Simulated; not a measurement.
# O_i (void) in MgF2 (P4_2/mnm), charge 0, part 2 of 2

Wanted: the geometry of O_i (void) at charge 0 in MgF2 (P4_2/mnm), and the states that it brings. We take a cell of 72 host atoms with 1 O put in.

Plane-wave PAW DFT, PBEsol; relaxation and single points of a defect supercell.

So far: The structure; Relaxing the atoms, PBEsol.

## (3) Single point on the relaxed structure

Level of this step: plane-wave PAW DFT, PBEsol; single point of a neutral defect supercell on the structure relaxed with PBEsol; PAW set soft_1.

The relaxed structure is kept and the sampling changed to a 2×2×2 shifted mesh. This run also reports how far each state near the gap is spread, and the spin density at the nuclei.

The sampling is now a 2×2×2 shifted mesh.

The input, q0_M2.point/input.yaml:

```yaml
crystal:
  checkpoint: "../q0_M2.relax.run"
  host: checkpoint
basis:
  ecutwfc: 420
  xc_grid: 2
hamiltonian:
  xc: pbesol
  pseudopotentials: { kind: paw, paw: { folder: soft_1 }, xc_functional: pbe }
kpoints:
  mp_grid: { grid: [2, 2, 2], shift: [0.5, 0.5, 0.5] }
magnetization:
  spin_polarized: true
  initial_magnetization: 2
  spin_locking: { lock_magnetization: hard }
scf:
  occupations: { method: fermi_dirac, width: 0.01 }
  max_iter: 60
output:
  forces: true
  eigenvalues: true
  charged_corrections:
    epsilon: [2.03, 2.03, 2.06]
    static_epsilon: [5.73, 5.73, 4.84]
    defect_position: [0.0, 0.25, 0.25]
  eigenstates: { localisation: true }
  populations: true
  efg: {}
  band_densities: [{ bands: [v1, v1] }, { bands: [c1, c1] }]
  write_density: true
  write_potential: true
  volumetric_format: npy
checkpoint:
  read: "../q0_M2.relax.run"
  write: "../q0_M2.point.run"
  compress: false
  write_wavefunctions: false
  write_every: 100000
```

Started as:

```console
dft run input.yaml --threads 4 --pin off --max-ram 7536MiB --backend cpu --events-out ev --progress --plain --runs-dir out
```

Numbers of over 12 decimals in the logs are rounded to 6 here.

What it wrote:

```text
[...]
crystal.checkpoint: the structure is that of <dir>, a `relax` run, at its step 19: its result, under pbesol at a charge of 0 e; 73 atoms read, 0 with a starting moment; crystal.structure_sha256 for this input is
[...]
Crystal: 73 atoms, lattice volume = 791.292 Å³
Basis set: ecut = 420 eV, 15483 PW (Γ), exchange–correlation on 128×128×128 points (8 copies of the dense FFT grid, shifted against one another)
Bands: 365, of which v1, the nominal top of the filled ones, is band 291 counted from 1 (290 counted from 0)
Symmetry: 1 space group operations
[...]
k-points: 4 of 8 (time reversal used)
[...]
Stability of the state it starts from, as read at its close in the collinear treatment: not read negative (Ritz values of 1 − χ₀K, real part plus size of imaginary part, from 0.72 to 0.83, by its mixing steps under no symmetry); [...]
Starting moments: Σ|m| = 2 μB on 73 of 73 sites; this step starts from the density that it was given
[...]
iter 1 solved again at ethr=3.02e-8 eV; its pass at ethr=3.10e-3 eV (dr2=1.76e-4 eV) is discarded
[...]
SCF iter   3: F=-84984.792781 eV  HF=-84984.792781 eV  |F-HF|=7.42e-9  |Δ(HF+E_count)|=   9.05e-7  Δρ=2.46e-6 (↑1.47e-6 ↓2.46e-6)  dr2=4.72e-8  dr2_m=8.58e-9  M=2.000 μB ∫|m|=2.096 μB  ethr=1.72e-11  ⟨swp⟩=8.0  Hψ=18095  notcnv=0
SCF 1 converged in 3 iterations: F = -84984.792781 eV  dr2 = 4.72e-8
[...]
SCF converged after 3 iterations
Magnetization: 2.0000 μB (292.0000 up, 290.0000 down)
Absolute magnetization: 2.0963 μB (∫|ρ↑−ρ↓|, with the PAW one-centre terms)
[...]
Per-site moments (μB) at R_I (Å): [(-0.00145316, 0.814053), (-0.000268755, 0.820022), (0.000161171, 0.820673), [... 70 left out ...]
Free energy (F): -84984.792781 eV
[...]
Internal energy: -84984.792781 eV  (E = F + TS)
E sigma→0 (E₀):  -84984.792781 eV
Fermi energy:    4.344889 (↑ 6.508955, ↓ 4.344889) eV
[...]
--- Forces (eV/Å), atoms counted from 1 ---
  atom   1  Mg     0.00006287    -0.00999559     0.01027751
  atom   2  Mg    -0.00333180     0.00097503     0.00416501
  [... 3 atoms left out ...]
  atom   6  F     -0.00707305    -0.00902140     0.00798457
  [... 1 atom left out ...]
  atom   8  Mg     0.00273180     0.00010473     0.00114215
  [... 2 atoms left out ...]
  atom  11  F      0.00346510     0.00012482    -0.00646046
  [... 14 atoms left out ...]
  atom  26  Mg     0.00688551     0.00870176     0.00451451
  [... 10 atoms left out ...]
  atom  37  Mg     0.00154978     0.00181165    -0.00153157
  [... 1 atom left out ...]
  atom  39  F     -0.00210713     0.00080681    -0.00572076
  atom  40  F     -0.00039427    -0.00076917     0.00182716
  [... 4 atoms left out ...]
  atom  45  F      0.00449486    -0.00166557    -0.00452993
  [... 27 atoms left out ...]
  atom  73  O     -0.01301019     0.00090583    -0.01237595
  max |Σ_I F_I| component: 2.27e-5 eV/Å
--- PAW observables at the nuclei: V_zz in 10²¹ V/m², potentials from the cell's mean, atoms counted from 1 ---
  atom   1  Mg V_zz =    +0.621551   η = 0.7342   by run symmetry: allowed
            electrostatic potential = -1100.022176 V   contact ρ = 7790.454366 e/Å³   contact ρ_s (e/Å³): all electrons -0.088297, valence -0.086989
  [... 8 lines on atoms farther from the defect left out ...]
  atom   6  F  V_zz =    +2.636373   η = 0.2479   by run symmetry: allowed
[...]
atom   8  Mg V_zz =    +0.929148   η = 0.4720   by run symmetry: allowed
[...]
atom  11  F  V_zz =    -3.851635   η = 0.4510   by run symmetry: allowed
[...]
atom  26  Mg V_zz =    +0.992877   η = 0.3955   by run symmetry: allowed
[...]
atom  37  Mg V_zz =    +0.683586   η = 0.8946   by run symmetry: allowed
[...]
atom  39  F  V_zz =    -4.846375   η = 0.2891   by run symmetry: allowed
[...]
atom  40  F  V_zz =    -1.260962   η = 0.5269   by run symmetry: allowed
[...]
atom  45  F  V_zz =    -5.807032   η = 0.3697   by run symmetry: allowed
[...]
atom  73  O  V_zz =   -23.955515   η = 0.1406   by run symmetry: allowed
[...]
--- Band table (eV; the first three rows and the last of 8) ---
[...]
[... further k-points left out ...]
--- Löwdin populations: 73 sites ---
  site symbol       q [e]    m [muB]
     0     Mg      8.3533    -0.0050
     1     Mg      8.3454    -0.0008
  [... 3 atoms left out ...]
     5      F      7.6565     0.1606
  [... 1 atom left out ...]
     7     Mg      8.3470    -0.0018
  [... 2 atoms left out ...]
    10      F      7.6730     0.1422
  [... 14 atoms left out ...]
    25     Mg      8.3493    -0.0022
  [... 10 atoms left out ...]
    36     Mg      8.3498    -0.0021
  [... 1 atom left out ...]
    38      F      7.7624     0.0189
    39      F      7.6798     0.1279
  [... 4 atoms left out ...]
    44      F      7.7712     0.0022
  [... 27 atoms left out ...]
    72      O      6.3294     1.5512
  spilling = 0.004261 (of n_electrons = 582.000000)
--- Band densities, each state counted as filled ---
  window                                       electrons  max residual (eV)  cut levels
  bands: [v1, v1]                    1.000000 + 1.000000             1.9e-5           0
  bands: [c1, c1]                    1.000000 + 1.000000             2.2e-5           0
```

It took 3.1 min on 4 threads of Arm Neoverse V1, shared host; peak memory 5.3 GiB; 11 min of CPU time.

Reading the cycles: dr2 is the Hartree energy of the density residual (eV), the measure of convergence; HF is the Harris–Foulkes estimate of the energy, which meets the free energy F at convergence.

Under PBEsol at a 2×2×2 shifted mesh the largest force component on this structure is 0.01 eV/Å.

From eigenstates.tsv, first k-point; energies on the run's zero. The participation number counts the atoms that a state is spread over, of 73; bands count from 0.

```tsv
spin	band	energy (eV)	occupation	participation	largest share on	share
down	284	1.976	1.00	32.8	F69	0.07
down	285	2.007	1.00	34.4	F57	0.05
down	286	2.027	1.00	29.9	F21	0.07
down	287	2.048	1.00	27.3	F29	0.11
down	288	2.220	1.00	45.3	F16	0.03
down	289	3.771	1.00	2.0	O73	0.70
down	290	4.919	0.00	1.8	O73	0.73
down	291	5.402	0.00	2.1	O73	0.67
down	292	9.895	0.00	71.3	F71	0.02
down	293	11.107	0.00	57.0	F18	0.03
down	294	11.141	0.00	59.6	F54	0.03
up	286	2.010	1.00	29.3	F21	0.08
up	287	2.033	1.00	29.6	F29	0.07
up	288	2.208	1.00	44.1	F16	0.03
up	289	2.519	1.00	3.7	O73	0.43
up	290	2.921	1.00	2.9	O73	0.55
up	291	3.138	1.00	3.1	O73	0.46
up	292	9.878	0.00	71.5	F54	0.02
up	293	11.088	0.00	58.4	F18	0.03
up	294	11.128	0.00	60.8	F54	0.03
up	295	11.205	0.00	67.4	F28	0.02
up	296	12.097	0.00	63.4	F18	0.03
```

Under PBEsol at the first k-point of a 2×2×2 shifted mesh, the highest filled state is spin down, spread over 2 of 73 atoms, and the lowest empty one, 1.15 eV above it, is spin down, spread over 2 of 73 atoms.

Löwdin populations of the atoms near the centre, and their excess over far atoms of the same element, which can also hold differences between inequivalent host sites (the log counts sites from 0):

```tsv
atom	distance from the centre (Å)	electrons	excess
O73	0.45	6.329	-
F40	2.11	7.680	-0.096
F11	2.12	7.673	-0.103
F45	2.13	7.771	-0.005
F6	2.27	7.656	-0.120
Mg37	2.44	8.350	0.006
Mg1	2.46	8.353	0.009
Mg26	2.47	8.349	0.005
```

The largest moments in the atoms' spheres: O73 1.37, F6 0.16, F11 0.14, F40 0.13, F39 0.02, F5 0.01 μB.

Contact couplings A = (2/3) μ0 ge μB gN μN ρs / (2S h), for each element's most abundant magnetic isotope:

```tsv
atom	isotope	distance from the centre (Å)	contact spin density (e/Å³)	A (MHz)
F6	19F	2.27	0.481	150.0
F11	19F	2.12	0.416	129.6
F40	19F	2.11	0.387	120.7
F39	19F	2.77	0.0666	20.8
F45	19F	2.13	-0.0471	-14.7
O73	17O	0.45	0.268	-12.0
F5	19F	2.98	-0.0274	-8.5
F23	19F	4.69	0.0181	5.7
F10	19F	4.65	0.0117	3.6
F57	19F	4.65	0.00795	2.5
```

Spin density in the ac plane at fractional y = 0.250, through the centre, with atoms of Mg and O within 0.45 Å of it.

Ten even steps from '0' (0.0 e/Å³) to '9' (1.9 e/Å³), each cell a mean:
```
00000000000000000000000000
00000000000000000000000000
00000000000000000000000000
00000000000000000000000000
00000000000000000000000000
00000000000000000000000000
00000000000000000000000000
00000000000000000000000000
00000000000000000000000000
00000000000000000000000000
00000000000000000000000000
00000000000000000000000000
00000000000000000000000000
00000000000000000000000000
00000000000000000000000000
00000000000000000000000000
00000000000000000000000000
25200000000000000000000000
89200000000000000000000001
95000000000000000000000002
21000000000000000000000001
00000000000000000000000000
00000000000000000000000000
00000000000000000000000000
```
Columns run along a (9.3 Å), rows up along c (9.2 Å). Atoms in or near the plane, at fractional coordinates: Mg at (0.25, 0.16), Mg at (0.25, 0.50), Mg at (0.25, 0.83), Mg at (0.75, 0.17), Mg at (0.75, 0.50), Mg at (0.75, 0.84), O at (0.03, 0.21).

Electrostatic potential energy in the ac plane at fractional y = 0.250, through the centre, with atoms of Mg and O within 0.45 Å of it. With pseudopotentials it is smooth inside the atoms' cores, unlike the true potential.

Ten even steps from '0' (-70 eV) to '9' (11 eV), each cell a mean:
```
99999999999999999999999999
99999888999999999987889999
99998523799999999852268999
99997200489999999720048999
99998301589999999840168999
99998756899999999976689999
99999988999999999999999999
99999999999999999999999999
99999999999999999999999999
99999878899999999987889999
99998523689999999842379999
99998200489999999710058999
99998401589999999730168999
99999766899999999876789999
99999999999999999999999999
99999999999999999999999999
99999999999999999999999999
55799888999999999987789998
33688534799999999852278996
44797200589999999720058996
78998301589999999840168999
99998755899999999976789999
99999988999999999999999999
99999999999999999999999999
```
Columns run along a (9.3 Å; values clipped at the 3rd and 97th percentile), rows up along c (9.2 Å). Atoms in or near the plane, at fractional coordinates: Mg at (0.25, 0.16), Mg at (0.25, 0.50), Mg at (0.25, 0.83), Mg at (0.75, 0.17), Mg at (0.75, 0.50), Mg at (0.75, 0.84), O at (0.03, 0.21).

Valence density in the ac plane at fractional y = 0.250, through the centre, with atoms of Mg and O within 0.45 Å of it. It is the smooth field of the valence electrons, not physical close to the nuclei.

Ten steps, logarithmic in the rise over the least value, from '0' (0 e/Å³) to '9' (23 e/Å³), each cell a mean:
```
00011101121000001210011100
00001111110000000111110000
00000366200000000147620000
00001799500000000179940000
00001688400000000158730000
00000243100000000013310000
00011101110000001110111100
00112111111000001211111100
00011101111000001110111100
00001111100000000111111000
00000476300000000157610000
00001699500000000279930000
00000588400000000168720000
00000132100000000013200000
00000001111000001110000000
00001001121000001211010000
22100001111000001110000001
55310011110000000112100013
77521365200000000157620025
66421698400000000179940014
33211698400000000158730002
11000243100000000013210000
00000001111000001110011100
00011101121000012211112100
```
Columns run along a (9.3 Å), rows up along c (9.2 Å). Atoms in or near the plane, at fractional coordinates: Mg at (0.25, 0.16), Mg at (0.25, 0.50), Mg at (0.25, 0.83), Mg at (0.75, 0.17), Mg at (0.75, 0.50), Mg at (0.75, 0.84), O at (0.03, 0.21).

From the caveats of place-levels on the PBEsol run of this state at a 2×2×2 shifted mesh, each cut to its opening words:

- charge 0 (2 μB): its displacements don't fall off away from the defect: farther atoms stand 0.024 Å off the host's places
- charge 0 (2 μB): flagged: stability check not made

## (4) Outcome

```yaml
charge: 0
total_moment: 2.00 μB, locked in the input
energy_over_the_lowest_state_of_this_charge_uncorrected: 0.95 eV
energy_gained_in_the_first_finished_relaxation_of_this_state_as_set_up: 3.55 eV, from the start as set up
largest_displacement_from_the_places_given_at_the_start: 0.45 Å
neighbours_of_o73: F 2.07, Mg 2.11, F 2.12, F 2.13, F 2.50, F 2.55, Mg 2.61 Å
highest_filled_state_at_the_first_k_point: spin down, spread over 2 of 73 atoms
lowest_empty_state_at_the_first_k_point: 1.15 eV above it, spin down, spread over 2 of 73 atoms
largest_moment_in_an_atom_s_sphere: 1.37 μB on O73
largest_contact_hyperfine_coupling: 150 MHz (19F, F6)
```

In words: At charge 0 the cell relaxes by 3.55 eV from its start (a figure that depends in part on that start) in its first finished relaxation; after the last one (PBEsol) atoms stand up to 0.45 Å from the places given at the start; at the first k-point the highest filled state is spread over 2 of 73 atoms and the lowest empty one lies 1.15 eV above it. place-levels (PBEsol) holds charge 0 at 0 μB (lowest) and 2 μB (0.95 eV over the lowest), and puts (0/−1) at 3.35 eV above the valence top, with a gap of 6.89 eV. Another run of this charge, with another spin or start, lies 0.95 eV lower under PBEsol at a 2×2×2 shifted mesh, so this is not the ground state. The energy fell by 3.545 eV from the randomly displaced start; against the sites as typed, O73 ends farthest off, by 0.45 Å, once the mean shift is taken out. Keep in mind: PBEsol makes the gap too small and tends to spread out bound carriers.

[Logs are printed without paths, hosts, clocks, repeated set-up lines and the standing remarks that a program may print on its own settings, such as how far it seeks lower states.]

[Hosts, paths, dates, database ids (printed as entryN), source tags and the programs' standing remarks are cut or masked in the printed files.]

[A defect's name tells the site on which it was built; relaxed atoms can leave that site.]

[For some hosts the program warned that the k-mesh of the response run may be too coarse for force constants and the static dielectric constant; such warnings are not shown here.]
